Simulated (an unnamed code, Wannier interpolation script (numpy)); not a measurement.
# AlPt: cost and accuracy of the Hall conductivities

Cheaper and tighter settings are run for AlPt. Which results move, and what do they cost?

Main program and level: unnamed code; PBEsol, plane waves, spinors with spin–orbit coupling; Wannier interpolation.

Most raw output is cut from this account.

## Step 1: The structure

It takes space group Pm-3m (No. 221, cubic). The conventional cell has a = 3.092 Å, b = 3.092 Å, c = 3.092 Å, α = 90.00°, β = 90.00°, γ = 90.00°. Al has 8 Pt at 2.68 Å nearest. Nearest to Pt lie 8 Al at 2.68 Å. Farther neighbours are not listed.

The cell is taken from the Materials Project. The cell comes from a database of computed structures and need not be a phase that has been made.

## Step 2: The state with spin–orbit coupling, the unnamed code

Without spin–orbit coupling the spin Hall conductivity of a non-magnetic crystal vanishes, so the run uses two-component states. It also sets the energy scale for the windows of the Wannier step. A path through the zone is solved too, as a test for the model.

Contents of input.yaml:

```yaml
crystal:
  lattice:
    - [3.091546, 0.0, 0.0]
    - [0.0, 3.091546, 0.0]
    - [0.0, 0.0, 3.091546]
  atoms:
    - { symbol: Al, position: [0.0, 0.0, 0.0] }
    - { symbol: Pt, position: [0.5, 0.5, 0.5] }
kpoints:
  mp_grid: { grid: [6, 6, 6] }
  band_path:
    path:
      - [0.0, 0.0, 0.0]
      - [0.0, 0.5, 0.0]
      - [0.5, 0.5, 0.0]
      - [0.0, 0.0, 0.0]
      - [0.5, 0.5, 0.5]
      - [0.0, 0.5, 0.0]
    npoints: 15
scf:
  occupations: { method: fermi_dirac, width: 0.05 }
  n_extra_bands: 15
  max_iter: 120
hamiltonian:
  xc: pbesol
magnetization:
  noncollinear: true
  spin_orbit: true
output:
  write_bands: true
  eigenvalues: true
checkpoint:
  write: ck
```

On the command line:

```
> dft run input.yaml --threads 4 --pin off --max-ram 9216MiB --backend cpu --events-out ev --progress --plain --runs-dir out
```

The job ended after 3.5 s (4 threads of AMD EPYC 9R14 (Zen 4), shared host; peak memory 0.45 GiB; 8.8 s of CPU time).

Numbers from this step:

```
Fermi energy : 16.79 eV
```

The run, held to time reversal, converged; its Fermi energy lies at 16.79 eV on this program's zero.

## Step 3: The Wannier set

The dense sums are done on a tight-binding model made from this coarse mesh. The frozen window covers the Fermi energy, where the model has to be best; the outer window reaches high to give the trial orbitals states to project on.

Trial orbitals: Al 3s, Al 3p, Pt 6s, Pt 6p and Pt 5d (26 spinor functions). The windows are counted from the Fermi energy of the run before: outer to 41.3 eV above it, frozen to 2.0 eV.

input.yaml, the sections that differ from step 2:

```yaml
kpoints:
  mp_grid: { grid: [6, 6, 6] }
checkpoint:
  read: ck
output:
  wannier:
    kmesh: [4, 4, 4]
    projections:
      - { species: Al, l: s, shell: 3 }
      - { species: Al, l: p, shell: 3 }
      - { species: Pt, l: s, shell: 6 }
      - { species: Pt, l: p, shell: 6 }
      - { species: Pt, l: d, shell: 5 }
    seedname: w
    disentanglement:
      window: [5.1, 58.11]
      frozen_window: [5.1, 18.79]
      conv_tol: 1.0e-07
      mix: 0.5
    minimise: true
    conv_tol: 1.0e-05
    max_iter: 1500
    write_tb: true
# crystal, scf, hamiltonian, magnetization: as in step 2
```

Wall time 8.3 s (4 threads); peak memory 0.53 GiB.

Read from the output:

```
gauge-invariant spread                         : 20.45 Å²
total spread                                   : 26.66 Å²
line searches of the spread                    : 139
subspace iterations                            : 96
mean miss of frozen states between mesh points : 0.02875 eV
```

The run warns that some states missed the solver's threshold; the test on the path below shows whether that reached the model.

## Step 4: Sums over the zone

Now the model is summed over the zone. Several meshes show the convergence; the finer ones use the symmetry of the state to skip equivalent points.

A script picks the subspace from the projections, lowers the spread by a short descent, and takes spin and orbital operators from the orthonormalised projections. Pairs of states closer than 0.02 eV are damped in the spin and orbital sums (the key broadening serves the optics alone). Meshes are rounded to multiples of the Wannier mesh, and the results are averaged over the point group, which imposes its zeros and equalities. The tops of the windows are set anew from the energies on the Wannier mesh. The key l_leaves_out drops the listed p shells from the orbital operator. 

Contents of berry.in:

```
seed = w
model = projections
fermi_energy = 16.78703
temperature = 300
threads = 4
electrons = 13
meshes = 32 32 32  68 68 68  100 100 100
reduce_mesh = true
outer_window = 5.1 55.93
frozen_window = 5.1 18.79
subspace_iterations = 15
spread_steps = 150
start = atomic
l_leaves_out = 4  # p shells of the metals
broadening = 0.05
bands_file = bands.tsv
path = 0 0 0  0 0.5 0  0.5 0.5 0  0 0 0  0.5 0.5 0.5  0 0.5 0
check_window = 1.5
```

On the command line:

```
> python berry.py berry.in
```

Wall time 24 s (4 threads); peak memory 0.22 GiB; 86 s of CPU time.

The model misses the run's bands near the Fermi energy by more than 50 meV r.m.s. or 400 meV, so its sums are not taken as properties.

Read from the output:

| Quantity | Value |
| --- | --- |
| least singular value of the projections | 0.1027 |
| miss along the path near the Fermi energy, r.m.s. | 0.07243 eV |
| miss along the path near the Fermi energy, largest | 0.3226 eV |

## Step 5: The state with spin–orbit coupling, the unnamed code

The chain is run anew with the self-consistent mesh, the Wannier mesh and the top of the frozen window raised together, so their effects aren't told apart.

input.yaml, the sections that differ from step 3:

```yaml
kpoints:
  mp_grid: { grid: [7, 7, 7] }
  band_path:
    path:
      - [0.0, 0.0, 0.0]
      - [0.0, 0.5, 0.0]
      - [0.5, 0.5, 0.0]
      - [0.0, 0.0, 0.0]
      - [0.5, 0.5, 0.5]
      - [0.0, 0.5, 0.0]
    npoints: 15
output:
  write_bands: true
  eigenvalues: true
checkpoint:
  write: ck
# crystal, scf, hamiltonian, magnetization: as in step 3
```

On the command line:

```
> dft run input.yaml --threads 4 --pin off --max-ram 9216MiB --backend cpu --events-out ev --progress --plain --runs-dir out
```

Elapsed: 2.4 s, on 4 threads; peak memory 0.45 GiB.

This step gave:

| Property | Result |
| --- | --- |
| Fermi energy | 16.99 eV |

The run, held to time reversal, converged; its Fermi energy lies at 16.99 eV on this program's zero.

Against the run before, the free energy moves by -20 meV an atom.

## Step 6: The Wannier set

The Wannier step is made anew for this run.

Trial orbitals: Al 3s, Al 3p, Pt 6s, Pt 6p and Pt 5d (26 spinor functions). The windows are counted from the Fermi energy of the run before: outer to 41.3 eV above it, frozen to 3.0 eV.

input.yaml, the sections that differ from step 5:

```yaml
kpoints:
  mp_grid: { grid: [7, 7, 7] }
checkpoint:
  read: ck
output:
  wannier:
    kmesh: [5, 5, 5]
    projections:
      - { species: Al, l: s, shell: 3 }
      - { species: Al, l: p, shell: 3 }
      - { species: Pt, l: s, shell: 6 }
      - { species: Pt, l: p, shell: 6 }
      - { species: Pt, l: d, shell: 5 }
    seedname: w
    disentanglement:
      window: [5.1, 58.31]
      frozen_window: [5.1, 19.99]
      conv_tol: 1.0e-07
      mix: 1.0
    minimise: true
    conv_tol: 1.0e-05
    max_iter: 1500
    write_tb: true
# crystal, scf, hamiltonian, magnetization: as in step 5
```

Run time: 11 s. Hardware: 4 threads; peak memory 0.69 GiB.

Read from the output:

```
gauge-invariant spread                         : 21.56 Å²
total spread                                   : 28.10 Å²
line searches of the spread                    : 69
subspace iterations                            : 69
mean miss of frozen states between mesh points : 0.02431 eV
```

The run warns that some states missed the solver's threshold; the test on the path below shows whether that reached the model.

## Step 7: Berry-phase sums

The script again builds its own model from the overlaps and sums it.

Contents of berry.in:

```
seed = w
model = projections
fermi_energy = 16.98790
temperature = 300
threads = 4
electrons = 13
meshes = 30 30 30  70 70 70  100 100 100
reduce_mesh = true
outer_window = 5.1 57.51
frozen_window = 5.1 19.99
subspace_iterations = 15
spread_steps = 150
start = atomic
l_leaves_out = 4  # p shells of the metals
broadening = 0.2
bands_file = bands.tsv
path = 0 0 0  0 0.5 0  0.5 0.5 0  0 0 0  0.5 0.5 0.5  0 0.5 0
check_window = 1.5
```

On the command line:

```
> python berry.py berry.in
```

Elapsed: 33 s, on 4 threads; peak memory 0.38 GiB.

The model misses the run's bands near the Fermi energy by more than 50 meV r.m.s. or 400 meV, so its sums are not taken as properties.

Read from the output:

```yaml
least_singular_value_of_the_projections: 0.09319
miss_along_the_path_near_the_fermi_energy_r_m_s: 0.05827 eV
miss_along_the_path_near_the_fermi_energy_largest: 0.1913 eV
```

## Step 8: The state with spin–orbit coupling, the unnamed code

input.yaml, the sections that differ from step 6:

```yaml
kpoints:
  mp_grid: { grid: [9, 9, 9] }
  band_path:
    path:
      - [0.0, 0.0, 0.0]
      - [0.0, 0.5, 0.0]
      - [0.5, 0.5, 0.0]
      - [0.0, 0.0, 0.0]
      - [0.5, 0.5, 0.5]
      - [0.0, 0.5, 0.0]
    npoints: 15
output:
  write_bands: true
  eigenvalues: true
checkpoint:
  write: ck
# crystal, scf, hamiltonian, magnetization: as in step 6
```

On the command line:

```
> dft run input.yaml --threads 4 --pin off --max-ram 9216MiB --backend cpu --events-out ev --progress --plain --runs-dir out
```

Elapsed: 2.4 s, on 4 threads; peak memory 0.49 GiB.

This step gave:

* Fermi energy: 16.77 eV

The run, held to time reversal, converged; its Fermi energy lies at 16.77 eV on this program's zero.

Against the run before, the free energy moves by 11 meV an atom.

## Step 9: Overlaps and projections

Trial orbitals: Al 3s, Al 3p, Pt 6s, Pt 6p and Pt 5d (26 spinor functions). The windows are counted from the Fermi energy of the run before: outer to 41.3 eV above it, frozen to 4.0 eV.

input.yaml, the sections that differ from step 8:

```yaml
kpoints:
  mp_grid: { grid: [9, 9, 9] }
checkpoint:
  read: ck
output:
  wannier:
    kmesh: [6, 6, 6]
    projections:
      - { species: Al, l: s, shell: 3 }
      - { species: Al, l: p, shell: 3 }
      - { species: Pt, l: s, shell: 6 }
      - { species: Pt, l: p, shell: 6 }
      - { species: Pt, l: d, shell: 5 }
    seedname: w
    disentanglement: { window: [5.1, 58.09], frozen_window: [5.1, 20.77] }
# crystal, scf, hamiltonian, magnetization: as in step 8
```

The job ended after 11 s (4 threads; peak memory 0.94 GiB).

The run warns that some states missed the solver's threshold; the test on the path below shows whether that reached the model.

The run wrote the overlaps, projections and energies for the next step.

## Step 10: Sums over the zone

Contents of berry.in:

```
seed = w
model = projections
fermi_energy = 16.76856
temperature = 300
threads = 4
electrons = 13
meshes = 30 30 30  66 66 66  102 102 102
reduce_mesh = true
outer_window = 5.1 55.92
frozen_window = 5.1 20.77
subspace_iterations = 15
spread_steps = 150
start = atomic
l_leaves_out = 4  # p shells of the metals
broadening = 0.1
bands_file = bands.tsv
path = 0 0 0  0 0.5 0  0.5 0.5 0  0 0 0  0.5 0.5 0.5  0 0.5 0
check_window = 1.5
```

On the command line:

```
> python berry.py berry.in
```

It took 35 s on 4 threads; peak memory 0.61 GiB.

Counting electrons on the dense mesh moves the Fermi energy by +33 meV from the typed one; the mesh and smearing of the self-consistent run and the miss of the model all enter. All sums of the script use the moved value.

The model follows the run's bands within 1.5 eV of the Fermi energy to 27 meV r.m.s. and 136 meV at worst, inside the 50 and 400 meV that were set as limits.

On the meshes from coarse to fine the spin Hall component z:xy at 300 K reads 430, 418 and 417 (hbar/e) S/cm. The last step changes it by under 1 %, so at the Fermi energy the sum has settled for this model.

## Step 11: Results

```
comparison : none obtained
```

**Reading.** Fewer than two runs gave values that stand (420 eV, SCF 6×6×6, Wannier 4×4×4: the model missed its limits and 420 eV, SCF 7×7×7, Wannier 5×5×5: the model missed its limits), so the series gives no comparison.

[Logs and program files are shortened in this print: banners, set-up blocks, solver, clock and traceback lines can be left out without a mark of their own.]

[Logs are printed without paths, hosts, clocks, repeated set-up lines and the standing remarks that a program may print on its own settings, such as how far it seeks lower states.]

[Hosts, paths, dates, database ids (printed as entryN), source tags and the programs' standing remarks are cut or masked in the printed files.]

[Where a cell is said to come from a database of computed structures, the database is the Materials Project.]

[Lattice constants of own cells that a recipe calls measured were typed without a cited source.]
